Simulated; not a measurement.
# Cr_Al (+1) in a 72-atom cell of AlN (P6_3mc)

One charge state (+1) of a substitutional impurity in AlN (P6_3mc), run in a cell of 72 host atoms with 1 Al taken out and 1 Cr put in.

Calculated with an electronic-structure code; plane-wave PAW DFT, r2SCAN; relaxation and single points of a defect supercell at fixed charge in a uniform background.

## Step 1: Starting point

The cell holds 72 atoms: 35 Al, 36 N and 1 Cr. Cell: a = 9.320 Å, b = 9.320 Å, c = 9.956 Å, α = 90.0°, β = 90.0°, γ = 120.0°. It derives from AlN (space group P6_3mc). Nearest the centre at fractional (0.444, 0.556, 0.500): Cr34 at 0.00 Å, N11 at 1.89 Å, N43 at 1.89 Å, N35 at 1.89 Å, N40 at 1.90 Å, Al9 at 3.07 Å, Al13 at 3.07 Å, Al41 at 3.07 Å. The cell carries charge +1.

Coordinates:

```xyz
72
Lattice="9.3196 0.0000 0.0000 -4.6598 8.0710 0.0000 0.0000 0.0000 9.9565" Properties=species:S:1:pos:R:3 pbc="T T T"
Al    1.5533    0.8968    2.4852
Al    0.0000    1.7936    4.9743
N     1.5533    0.8968    4.3848
N     0.0000    1.7936    1.8957
Al    1.5533    0.8968    7.4634
Al    0.0000    1.7936    9.9525
N     1.5533    0.8968    9.3631
N     0.0000    1.7936    6.8739
Al    0.0000    3.5871    2.4852
Al   -1.5533    4.4839    4.9743
N     0.0000    3.5871    4.3848
N    -1.5533    4.4839    1.8957
Al    0.0000    3.5871    7.4634
Al   -1.5533    4.4839    9.9525
N     0.0000    3.5871    9.3631
N    -1.5533    4.4839    6.8739
Al   -1.5533    6.2774    2.4852
Al   -3.1065    7.1742    4.9743
N    -1.5533    6.2774    4.3848
N    -3.1065    7.1742    1.8957
Al   -1.5533    6.2774    7.4634
Al   -3.1065    7.1742    9.9525
N    -1.5533    6.2774    9.3631
N    -3.1065    7.1742    6.8739
Al    4.6598    0.8968    2.4852
Al    3.1065    1.7936    4.9743
N     4.6598    0.8968    4.3848
N     3.1065    1.7936    1.8957
Al    4.6598    0.8968    7.4634
Al    3.1065    1.7936    9.9525
N     4.6598    0.8968    9.3631
N     3.1065    1.7936    6.8739
Al    3.1065    3.5871    2.4852
Cr    1.5533    4.4839    4.9743
N     3.1065    3.5871    4.3848
N     1.5533    4.4839    1.8957
Al    3.1065    3.5871    7.4634
Al    1.5533    4.4839    9.9525
N     3.1065    3.5871    9.3631
N     1.5533    4.4839    6.8739
Al    1.5533    6.2774    2.4852
Al    0.0000    7.1742    4.9743
N     1.5533    6.2774    4.3848
N     0.0000    7.1742    1.8957
Al    1.5533    6.2774    7.4634
Al    0.0000    7.1742    9.9525
N     1.5533    6.2774    9.3631
N     0.0000    7.1742    6.8739
Al    7.7663    0.8968    2.4852
Al    6.2130    1.7936    4.9743
N     7.7663    0.8968    4.3848
N     6.2130    1.7936    1.8957
Al    7.7663    0.8968    7.4634
Al    6.2130    1.7936    9.9525
N     7.7663    0.8968    9.3631
N     6.2130    1.7936    6.8739
Al    6.2130    3.5871    2.4852
Al    4.6598    4.4839    4.9743
N     6.2130    3.5871    4.3848
N     4.6598    4.4839    1.8957
Al    6.2130    3.5871    7.4634
Al    4.6598    4.4839    9.9525
N     6.2130    3.5871    9.3631
N     4.6598    4.4839    6.8739
Al    4.6598    6.2774    2.4852
Al    3.1065    7.1742    4.9743
N     4.6598    6.2774    4.3848
N     3.1065    7.1742    1.8957
Al    4.6598    6.2774    7.4634
Al    3.1065    7.1742    9.9525
N     4.6598    6.2774    9.3631
N     3.1065    7.1742    6.8739
```

The host's dielectric constants go in as inputs: (4.49, 4.49, 4.72) for the electrons alone, (8.15, 8.15, 9.65) with the ions, computed on the host (DFPT, PBEsol, on the r2SCAN cell), and a cell off the functional's own equilibrium shifts the ionic part.

The cell's shortest repeat is 9.3 Å.

Spin is on, and the cell's moment is fixed at 2 μB.

## Step 2: Geometry, r2SCAN

Random displacements of about 0.05 Å break the site symmetry at the start, so that the relaxation can reach a distorted minimum if there is one. Forces are taken at one point at (¼, ¼, ¼). The cell holds 1 electron fewer than the neutral one, with a uniform background that keeps it neutral on the whole. The moment is locked at 2 μB to get this spin state; other moments, where tried, are runs of their own.

Input file qp1_M2.relax/input.yaml:

```yaml
crystal:
  lattice:
    - [9.31956554, 9.0e-08, 0.0]
    - [-4.65978284, 8.07098046, 0.0]
    - [0.0, 0.0, 9.95647772]
  atoms:
    - { symbol: Al, position: [0.22222222, 0.11111111, 0.24960167] }
    - { symbol: Al, position: [0.11111111, 0.22222222, 0.49960167] }
    - { symbol: "N", position: [0.22222222, 0.11111111, 0.44039833] }
    - { symbol: "N", position: [0.11111111, 0.22222222, 0.19039833] }
    - { symbol: Al, position: [0.22222222, 0.11111111, 0.74960167] }
    - { symbol: Al, position: [0.11111111, 0.22222222, 0.99960167] }
    - { symbol: "N", position: [0.22222222, 0.11111111, 0.94039833] }
    - { symbol: "N", position: [0.11111111, 0.22222222, 0.69039833] }
    - { symbol: Al, position: [0.22222222, 0.44444444, 0.24960167] }
    - { symbol: Al, position: [0.11111111, 0.55555556, 0.49960167] }
    - { symbol: "N", position: [0.22222222, 0.44444444, 0.44039833] }
    - { symbol: "N", position: [0.11111111, 0.55555556, 0.19039833] }
    - { symbol: Al, position: [0.22222222, 0.44444444, 0.74960167] }
    - { symbol: Al, position: [0.11111111, 0.55555556, 0.99960167] }
    - { symbol: "N", position: [0.22222222, 0.44444444, 0.94039833] }
    - { symbol: "N", position: [0.11111111, 0.55555556, 0.69039833] }
    - { symbol: Al, position: [0.22222222, 0.77777778, 0.24960167] }
    - { symbol: Al, position: [0.11111111, 0.88888889, 0.49960167] }
    - { symbol: "N", position: [0.22222222, 0.77777778, 0.44039833] }
    - { symbol: "N", position: [0.11111111, 0.88888889, 0.19039833] }
    - { symbol: Al, position: [0.22222222, 0.77777778, 0.74960167] }
    - { symbol: Al, position: [0.11111111, 0.88888889, 0.99960167] }
    - { symbol: "N", position: [0.22222222, 0.77777778, 0.94039833] }
    - { symbol: "N", position: [0.11111111, 0.88888889, 0.69039833] }
    - { symbol: Al, position: [0.55555556, 0.11111111, 0.24960167] }
    - { symbol: Al, position: [0.44444444, 0.22222222, 0.49960167] }
    - { symbol: "N", position: [0.55555556, 0.11111111, 0.44039833] }
    - { symbol: "N", position: [0.44444444, 0.22222222, 0.19039833] }
    - { symbol: Al, position: [0.55555556, 0.11111111, 0.74960167] }
    - { symbol: Al, position: [0.44444444, 0.22222222, 0.99960167] }
    - { symbol: "N", position: [0.55555556, 0.11111111, 0.94039833] }
    - { symbol: "N", position: [0.44444444, 0.22222222, 0.69039833] }
    - { symbol: Al, position: [0.55555556, 0.44444444, 0.24960167] }
    - { symbol: Cr, position: [0.44444444, 0.55555556, 0.49960167], spin: 2.0 }
    - { symbol: "N", position: [0.55555556, 0.44444444, 0.44039833] }
    - { symbol: "N", position: [0.44444444, 0.55555556, 0.19039833] }
    - { symbol: Al, position: [0.55555556, 0.44444444, 0.74960167] }
    - { symbol: Al, position: [0.44444444, 0.55555556, 0.99960167] }
    - { symbol: "N", position: [0.55555556, 0.44444444, 0.94039833] }
    - { symbol: "N", position: [0.44444444, 0.55555556, 0.69039833] }
    - { symbol: Al, position: [0.55555556, 0.77777778, 0.24960167] }
    - { symbol: Al, position: [0.44444444, 0.88888889, 0.49960167] }
    - { symbol: "N", position: [0.55555556, 0.77777778, 0.44039833] }
    - { symbol: "N", position: [0.44444444, 0.88888889, 0.19039833] }
    - { symbol: Al, position: [0.55555556, 0.77777778, 0.74960167] }
    - { symbol: Al, position: [0.44444444, 0.88888889, 0.99960167] }
    - { symbol: "N", position: [0.55555556, 0.77777778, 0.94039833] }
    - { symbol: "N", position: [0.44444444, 0.88888889, 0.69039833] }
    - { symbol: Al, position: [0.88888889, 0.11111111, 0.24960167] }
    - { symbol: Al, position: [0.77777778, 0.22222222, 0.49960167] }
    - { symbol: "N", position: [0.88888889, 0.11111111, 0.44039833] }
    - { symbol: "N", position: [0.77777778, 0.22222222, 0.19039833] }
    - { symbol: Al, position: [0.88888889, 0.11111111, 0.74960167] }
    - { symbol: Al, position: [0.77777778, 0.22222222, 0.99960167] }
    - { symbol: "N", position: [0.88888889, 0.11111111, 0.94039833] }
    - { symbol: "N", position: [0.77777778, 0.22222222, 0.69039833] }
    - { symbol: Al, position: [0.88888889, 0.44444444, 0.24960167] }
    - { symbol: Al, position: [0.77777778, 0.55555556, 0.49960167] }
    - { symbol: "N", position: [0.88888889, 0.44444444, 0.44039833] }
    - { symbol: "N", position: [0.77777778, 0.55555556, 0.19039833] }
    - { symbol: Al, position: [0.88888889, 0.44444444, 0.74960167] }
    - { symbol: Al, position: [0.77777778, 0.55555556, 0.99960167] }
    - { symbol: "N", position: [0.88888889, 0.44444444, 0.94039833] }
    - { symbol: "N", position: [0.77777778, 0.55555556, 0.69039833] }
    - { symbol: Al, position: [0.88888889, 0.77777778, 0.24960167] }
    - { symbol: Al, position: [0.77777778, 0.88888889, 0.49960167] }
    - { symbol: "N", position: [0.88888889, 0.77777778, 0.44039833] }
    - { symbol: "N", position: [0.77777778, 0.88888889, 0.19039833] }
    - { symbol: Al, position: [0.88888889, 0.77777778, 0.74960167] }
    - { symbol: Al, position: [0.77777778, 0.88888889, 0.99960167] }
    - { symbol: "N", position: [0.88888889, 0.77777778, 0.94039833] }
    - { symbol: "N", position: [0.77777778, 0.88888889, 0.69039833] }
  host:
    repeats: [3, 3, 2]
    atoms:
      - { symbol: Al, position: [0.66666667, 0.33333333, 0.49920333] }
      - { symbol: Al, position: [0.33333333, 0.66666667, 0.99920333] }
      - { symbol: "N", position: [0.66666667, 0.33333333, 0.88079667] }
      - { symbol: "N", position: [0.33333333, 0.66666667, 0.38079667] }
total_charge: 1
basis:
  ecutwfc: 500
  xc_grid: 2
hamiltonian:
  xc: r2scan
  pseudopotentials: { kind: paw, paw: { folder: soft_1 } }
kpoints:
  mp_grid: { grid: [1, 1, 1], shift: [0.25, 0.25, 0.25] }
magnetization:
  spin_polarized: true
  initial_magnetization: 2
  spin_locking: { lock_magnetization: hard }
scf:
  occupations: { method: fixed }
  max_iter: 80
output:
  forces: true
  charged_corrections:
    epsilon: [4.49, 4.49, 4.72]
    static_epsilon: [8.15, 8.15, 9.65]
    defect_position: [0.444444, 0.555556, 0.499602]
relax:
  f_tol: 0.02
  max_steps: 80
  random_displacement: { amplitude: 0.05, seed: 3735 }
checkpoint:
  write: "../qp1_M2.relax.run"
  compress: false
  write_wavefunctions: true
  write_every: 100000
```

Command:

```bash
$ dft run input.yaml --threads 4 --pin off --max-ram 15073MiB --backend cpu --events-out ev --progress --plain --runs-dir out
```

Numbers of over 12 decimals in the logs are rounded to 6 here.

What it wrote:

```text
[... repeated set-up lines and file paths are left out, and long positions are rounded to six places ...]
Warning: This run holds its total moment fixed (magnetization.spin_locking.lock_magnetization: hard) and mixes its density by anderson or broyden (scf.mixing.algorithm, typed or taken by auto). [...]
Engine: dft, aarch64-unknown-linux-gnu
Pseudopotentials: kind: paw
Pseudopotential: Al, paw, valence charge 3, recommended cutoff 500 eV (meta_gga), soft_1/Al.paw
Pseudopotential: N, paw, valence charge 5, recommended cutoff 500 eV (meta_gga), soft_1/N.paw
Pseudopotential: Cr, paw, valence charge 14, recommended cutoff 500 eV (meta_gga), soft_1/Cr.paw
Functional definition: r2SCAN
  parameter k0 = 0.174
  parameter k1 = 0.065
  parameter a1 = 4.9479
  exchange = r2scan_x(k0 = k0, k1 = k1, a1 = a1)
  correlation = r2scan_c
Crystal: 72 atoms, lattice volume = 748.907 Å³
Basis set: ecut = 500 eV, 18913 PW (Γ), exchange–correlation on 144×144×150 points (8 copies of the dense FFT grid, shifted against one another)
Bands: 222, of which v1, the nominal top of the filled ones, is band 149 counted from 1 (148 counted from 0)
Symmetry: 1 space group operations
k-points: 1
Non-local potential: Al, projectors of the file, l = 0: 2, l = 1: 2, l = 2: 1
Non-local potential: N, projectors of the file, l = 0: 2, l = 1: 2, l = 2: 1
Non-local potential: Cr, projectors of the file, l = 0: 3, l = 1: 2, l = 2: 3, l = 3: 1
PAW form: soft (Blöchl's): semilocal exchange-correlation on the pseudo side does not see the compensation charge
PAW frozen core: Al, regenerated for the run's functional (the file was generated under x = pbe(κ = 0.804, μ = 0.219515), c = pbe(β = 0.066725))
PAW frozen core: N, regenerated for the run's functional (the file was generated under x = pbe(κ = 0.804, μ = 0.219515), c = pbe(β = 0.066725))
PAW frozen core: Cr, regenerated for the run's functional (the file was generated under x = pbe(κ = 0.804, μ = 0.219515), c = pbe(β = 0.066725))
PAW one-centre angular grid: Al, 302 points (default); XC on 160 Gauss nodes
PAW one-centre angular grid: N, 302 points (default); XC on 160 Gauss nodes
PAW one-centre angular grid: Cr, 590 points (default); XC on 160 Gauss nodes
Initial density: superposition of atomic densities (chi_scale 0.1, normalization cell, long waves kept (reshape's long-wave potential 0.32 eV rms))
Starting moments: Σ|m| = 2 μB on 1 of 72 sites
Initial wavefunctions: pseudopotential atomic-orbital guess
Functional: x = r2scan, c = r2scan; τ floored in thin density (d = 2e-4 eV/Å³)
SCF iter   1: F=—  HF=-36309.304858 eV  |F-HF|=—  |Δ(HF+E_count)|=         —  Δρ=6.87e-2 (↑6.86e-2 ↓6.87e-2)  dr2=1.72e2  dr2_τ=4.92e0  dr2_m=2.54e-1  M=2.000 μB ∫|m|=2.398 μB  β_m=1.20  ethr=3.10e-3  ⟨swp⟩=5.0  Hψ=1443  notcnv=0  defer=140
preconditioner: auto → Resta (q_TF=auto, 2.340 Å⁻¹)  ε∞=3.4  [insulator: Δε(μ)=1.030 eV  Ē_g=14.902 eV  n_scr=162 (ndim 8)  ℏωp=23.1 eV  f_vac=0.000  ε∞_Penn≈3.4]
spin=Collinear: Resta preconditioning applied to the charge; magnetization (m = ρ↑ − ρ↓) channel mixes plain (no charge-response kernel on spin).
SCF iter   2: F=—  HF=-36275.696415 eV  |F-HF|=—  |Δ(HF+E_count)|=    3.36e1  Δρ=3.56e-2 (↑3.56e-2 ↓3.53e-2)  dr2=4.67e1  dr2_τ=4.23e-1  dr2_m=1.36e-2  M=2.000 μB ∫|m|=2.620 μB  β_m=1.20  ethr=3.10e-3  ⟨swp⟩=2.5  Hψ=767  notcnv=0  defer=139  κ⁻¹=1.0e0(r=1)
SCF iter   3: F=—  HF=-36271.292045 eV  |F-HF|=—  |Δ(HF+E_count)|=    4.40e0  Δρ=1.98e-2 (↑1.98e-2 ↓1.83e-2)  dr2=8.05e0  dr2_τ=8.06e-2  dr2_m=6.10e-2  M=2.000 μB ∫|m|=2.566 μB  β_m=1.20  ethr=3.10e-3  ⟨swp⟩=3.0  Hψ=698  notcnv=0  defer=139  κ⁻¹=1.8e-1(r=2)
SCF iter   4: F=—  HF=-36271.940184 eV  |F-HF|=—  |Δ(HF+E_count)|=   6.48e-1  Δρ=1.35e-2 (↑1.35e-2 ↓1.34e-2)  dr2=2.81e0  dr2_τ=4.17e-2  dr2_m=5.53e-3  M=2.000 μB ∫|m|=2.545 μB  β_m=1.20  ethr=2.70e-3  ⟨swp⟩=2.5  Hψ=543  notcnv=0  defer=138  κ⁻¹=1.6e-2(r=3)
SCF iter   5: F=—  HF=-36272.202531 eV  |F-HF|=—  |Δ(HF+E_count)|=   2.62e-1  Δρ=6.19e-3 (↑6.17e-3 ↓6.19e-3)  dr2=5.74e-1  dr2_τ=8.83e-3  dr2_m=2.52e-3  M=2.000 μB ∫|m|=2.488 μB  β_m=1.20  ethr=9.44e-4  ⟨swp⟩=2.0  Hψ=389  notcnv=0  defer=140  κ⁻¹=5.8e-3(r=4)
SCF iter   6: F=—  HF=-36272.267509 eV  |F-HF|=—  |Δ(HF+E_count)|=   6.50e-2  Δρ=1.05e-3 (↑1.02e-3 ↓1.05e-3)  dr2=2.14e-2  dr2_τ=4.14e-4  dr2_m=4.92e-5  M=2.000 μB ∫|m|=2.448 μB  β_m=1.20  ethr=1.93e-4  ⟨swp⟩=2.0  Hψ=316  notcnv=0  defer=139  κ⁻¹=1.8e-4(r=5)
SCF iter   7: F=—  HF=-36272.270710 eV  |F-HF|=—  |Δ(HF+E_count)|=   3.20e-3  Δρ=6.31e-4 (↑6.21e-4 ↓6.31e-4)  dr2=5.82e-3  dr2_τ=1.11e-4  dr2_m=7.50e-5  M=2.000 μB ∫|m|=2.445 μB  β_m=1.20  ethr=7.17e-6  ⟨swp⟩=2.0  Hψ=499  notcnv=0  defer=142  κ⁻¹=5.9e-5(r=6)
SCF iter   8: F=—  HF=-36272.271278 eV  |F-HF|=—  |Δ(HF+E_count)|=   5.67e-4  Δρ=2.96e-4 (↑2.96e-4 ↓2.93e-4)  dr2=1.40e-3  dr2_τ=2.34e-5  dr2_m=7.84e-7  M=2.000 μB ∫|m|=2.441 μB  β_m=1.20  ethr=1.95e-6  ⟨swp⟩=2.5  Hψ=746  notcnv=0  defer=142  κ⁻¹=4.3e-6(r=7)
SCF iter   9: F=—  HF=-36272.271837 eV  |F-HF|=—  |Δ(HF+E_count)|=   5.60e-4  Δρ=5.82e-5 (↑5.24e-5 ↓5.82e-5)  dr2=1.01e-4  dr2_τ=9.30e-7  dr2_m=1.27e-6  M=2.000 μB ∫|m|=2.437 μB  β_m=1.20  ethr=4.71e-7  ⟨swp⟩=2.0  Hψ=607  notcnv=0  defer=142  κ⁻¹=5.5e-7(r=8)
[...]
relax step   6: F+E_penalty+E_count = -36274.87730461 eV  Δ(F+E_penalty+E_count) = -4.035e-4 eV  max|allowed force component| = 1.462e-2 eV/Å  Δτ_max = 0.0027 Å  (7 SCF iters, accepted)
NSCF: frozen V_eff on 1 k-points
the band table was solved once a step of the walk had ended and its energy, with any forces and stress, was formed, with the checks that follow a solve (2452 applications of the Hamiltonian). They found nothing against the state; [...]
iter 1 solved again at ethr=1.23e-11 eV; its pass at ethr=3.10e-3 eV (dr2=3.68e-8 eV) is discarded
SCF iter   1: F=—  HF=-36274.877305 eV  |F-HF|=—  |Δ(HF+E_count)|=         —  Δρ=1.40e-6 (↑1.40e-6 ↓1.25e-6)  dr2=3.68e-8  dr2_τ=4.47e-10  dr2_m=1.28e-9  M=2.000 μB ∫|m|=2.357 μB  β_m=1.20  ethr=1.23e-11  ⟨swp⟩=1.0  Hψ=1238  notcnv=0
SCF iter   2: F=-36274.877305 eV  HF=-36274.877305 eV  |F-HF|=8.00e-9  |Δ(HF+E_count)|=   8.79e-9  Δρ=9.45e-7 (↑9.31e-7 ↓9.45e-7)  dr2=2.06e-8  dr2_τ=1.84e-10  dr2_m=3.23e-11  M=2.000 μB ∫|m|=2.357 μB  ethr=1.23e-11  ⟨swp⟩=2.0  Hψ=750  notcnv=0
SCF 7 converged in 2 iterations: F = -36274.877305 eV  dr2 = 2.06e-8
NSCF: frozen V_eff on 1 k-points
the band table was solved once a step of the walk had ended and its energy, with any forces and stress, was formed, with the checks that follow a solve (1570 applications of the Hamiltonian). They found nothing against the state; [...]
SCF converged after 2 iterations
Stability not checked: this state was not tested for a lower state beside it, because the mixer in use, unlike msr1, does not test its closes by its own steps (another_mixer; see scf.mixing.algorithm and scf.lower_state_search)
Magnetization: 2.0000 μB (150.0000 up, 148.0000 down)
Absolute magnetization: 2.3617 μB (∫|ρ↑−ρ↓|, with the PAW one-centre terms)
Spin contamination: 0.0316 ħ² per cell (⟨S²⟩ above its minimum at these occupations)
Per-site moments (μB) at R_I (Å): [(-7.200680130554952e-6, 0.777585), (0.00149948, 0.773850), (5.3794023534313414e-5, 0.773850), [... 69 left out ...]
Free energy (F): -36274.877305 eV
Harris-Foulkes:  -36274.877305 eV  (|F-HF|=8.00e-9)
Internal energy: -36274.877305 eV  (E = F + TS)
E sigma→0 (E₀):  -36274.877305 eV
Fermi energy:    7.642709 (↑ 7.642709, ↓ 6.794718) eV
--- Per-component energies (eV) ---
  E_band       = 106.113213
  E_kinetic    = 5935.340461
  E_local      = -10186.947701  (includes V_loc(G=0)·N_el)
  E_nonlocal   = 1603.611144
  E_hartree    = 4019.770450
  E_xc         = -3531.113685
  E_vxc        = -4359.102979  (∫ρ·V_xc dr)
  E_paw        = -22531.221449  (= ΣΔE_a)
  E_vpaw       = -1161.590644  (= ΣTr[D̂ρ^β])
  E_aug_tail   = 0.000793  (compensation charges beyond the density's cutoff)
  E_vtau       = 235.260700  (kinetic-family band-sum trace: ∫τ·v_τ [+ j·A + Jᵃ·Aᵃ] dr)
  E_ewald      = -11580.876875
  E_core_change = -3.440443  (= ΣΔE_core)
  E_smearing   = -0.000000  (= −TS)
  E_closure    = 0.000000  (closes the sum)
  E_deformation_potential = 17.347536  (in the stress; not in F)
  Σ components = -36274.877305   (vs F -36274.877305, Δ=0.00e0)
--- Forces (eV/Å), atoms counted from 1 ---
  atom   1  Al    -0.00443046     0.00279367    -0.00095838
  atom   2  Al    -0.00343593     0.00263494     0.00201737
  [... 6 atoms left out ...]
  atom   9  Al     0.00246998    -0.00219281     0.00245259
  [... 1 atom left out ...]
  atom  11  N      0.00453831     0.00197286     0.00181975
  [... 1 atom left out ...]
  atom  13  Al     0.00024742     0.00086185    -0.00454076
  [... 20 atoms left out ...]
  atom  34  Cr     0.00110596     0.00060315    -0.01190413
  atom  35  N     -0.00166153     0.00256795     0.00026047
  [... 1 atom left out ...]
  atom  37  Al    -0.00026944    -0.00009041    -0.00722495
  [... 2 atoms left out ...]
  atom  40  N      0.00104941    -0.00006791     0.01403478
  atom  41  Al     0.00489962    -0.00338013     0.00401536
  [... 1 atom left out ...]
  atom  43  N      0.00059954    -0.00406393     0.00189933
  [... 1 atom left out ...]
  atom  45  Al    -0.00219040    -0.00100168    -0.00540193
  [... 27 atoms left out ...]
  max |Σ_I F_I| component: 4.18e-2 eV/Å
--- Charged-cell corrections in eV (Makov–Payne, q = +1.000 e, ε = [8.150, 8.150, 9.650]) ---
  F (periodic)     = -36274.877305  (uncorrected; the corrections below are reported, never added to it)
  E_corr1          = +0.262777  (monopole, q²α_M/2ε̄L, of the cell on which ε is isotropic)
  F Makov-Payne    = -36274.614527  (F + E_corr1; no measured alignment; for a localised charge, not one spread in a band: unchecked)
  no potential alignment in this run, which stands beside a crystal: run the host's input off dft write-host-input, and read the two finished runs by dft place-levels (neither reads a slab, a wire or a sheet, whose cell leaves a vacuum)
--- Band table (eV) ---
  k-point 0 ↑: bands = ["-67.7350", "-37.9414", "-37.9368", "-37.9204", [... 214 left out ...] "17.8760", "17.8904", "17.9285", "17.9647"]
  k-point 0 ↓: bands = ["-65.2003", "-35.4607", "-35.4392", "-35.2408", [... 214 left out ...] "17.8826", "17.8993", "17.9458", "17.9738"]
--- Relaxed structure (6 steps of the walk, 5 accepted, 0 SCFs on fresh bases) ---
  F+E_penalty+E_count = -36274.87730461 eV   max|allowed force component| = 1.462e-2 eV/Å
  atoms:
    - { symbol: Al, position: [0.221695, 0.109838, 0.249207] }
    - { symbol: Al, position: [0.109053, 0.217880, 0.500600] }
    [... 6 atoms left out ...]
    - { symbol: Al, position: [0.221484, 0.443394, 0.246185] }
    [... 1 atom left out ...]
    - { symbol: N, position: [0.222861, 0.444407, 0.440398] }
    [... 1 atom left out ...]
    - { symbol: Al, position: [0.218676, 0.441847, 0.749765] }
    [... 20 atoms left out ...]
    - { symbol: Cr, position: [0.444399, 0.554249, 0.496598] }
    - { symbol: N, position: [0.554712, 0.443831, 0.440362] }
    [... 1 atom left out ...]
    - { symbol: Al, position: [0.556812, 0.441828, 0.749883] }
    [... 2 atoms left out ...]
    - { symbol: N, position: [0.444318, 0.554380, 0.686343] }
    - { symbol: Al, position: [0.555245, 0.777176, 0.246195] }
    [... 1 atom left out ...]
    - { symbol: N, position: [0.554272, 0.775822, 0.440423] }
    [... 1 atom left out ...]
    - { symbol: Al, position: [0.556813, 0.779984, 0.749765] }
    [... 27 atoms left out ...]
```

Elapsed: 3.4 min, on 4 threads of Arm Neoverse V1, shared host; peak memory 2.8 GiB; 13 min of CPU time.

[end of part 1 of 2]

[Logs are printed without paths, hosts, clocks, repeated set-up lines and the standing remarks that a program may print on its own settings, such as how far it seeks lower states.]

[Hosts, paths, dates, database ids (printed as entryN), source tags and the programs' standing remarks are cut or masked in the printed files.]

[A defect's name tells the site on which it was built; relaxed atoms can leave that site.]

[For some hosts the program warned that the k-mesh of the response run may be too coarse for force constants and the static dielectric constant; such warnings are not shown here.]
